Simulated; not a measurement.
Records of electronic-structure calculations. Some values are withheld and marked by numbers in brackets.

### Scripting the levels of F_i (6-fold void) in LiTaF6

The cell holds 65 atoms: 8 Li, 8 Ta and 49 F. Its edges and angles: a = 11.134 Å, b = 11.134 Å, c = 11.134 Å, α = 60.0°, β = 60.0°, γ = 60.0°. It derives from LiTaF6 (space group R-3). Nearest the centre at fractional (0.403, 0.403, 0.403): F65 at 0.00 Å, F19 at 2.19 Å, F36 at 2.19 Å, F13 at 2.19 Å, Ta58 at 2.65 Å, F14 at 2.86 Å, F23 at 2.86 Å, F40 at 2.86 Å.

- method: plane-wave PAW DFT, PBEsol; Python script: charge states of a defect supercell, host, and levels with image-charge correction and alignment
- program: unnamed code
- settings: 1x1x1 shifted 0.25 0.25 0.25 k-mesh, twin task dl-776db4e84b8edbc6
- cost: 1 run, 24 min in all on 4 threads of Arm Neoverse V1, shared host (the runs of this entry)
- notes: The program calls the alignment of potentials doubtful for this cell, and part of the corrections rests on it. Only the listed charges were run, so further levels can’t show. Limits: one k-point off the zone centre stands for the whole zone; PBEsol makes the gap too small and tends to spread out bound carriers; where a gas molecule sets a chemical potential or the host’s formation energy, its binding is uncorrected; spin–orbit coupling, which can matter with heavy atoms, is left out.
- gap of the host: 6.35 eV
- level (plus 1/0): 0.40 eV from the valence top
- level (0/minus 1): [1]

Q: Give the missing entries.

[1] level (0/minus 1) (F_i (6-fold void)): 1.29 eV from the valence top. Between neighbouring charges the script places (+1/0) at 0.40 and (0/−1) at 1.29 eV above the valence top, in a gap of 6.35 eV.

[Hosts, paths, dates, database ids (printed as entryN), source tags and the programs' standing remarks are cut or masked in the printed files.]
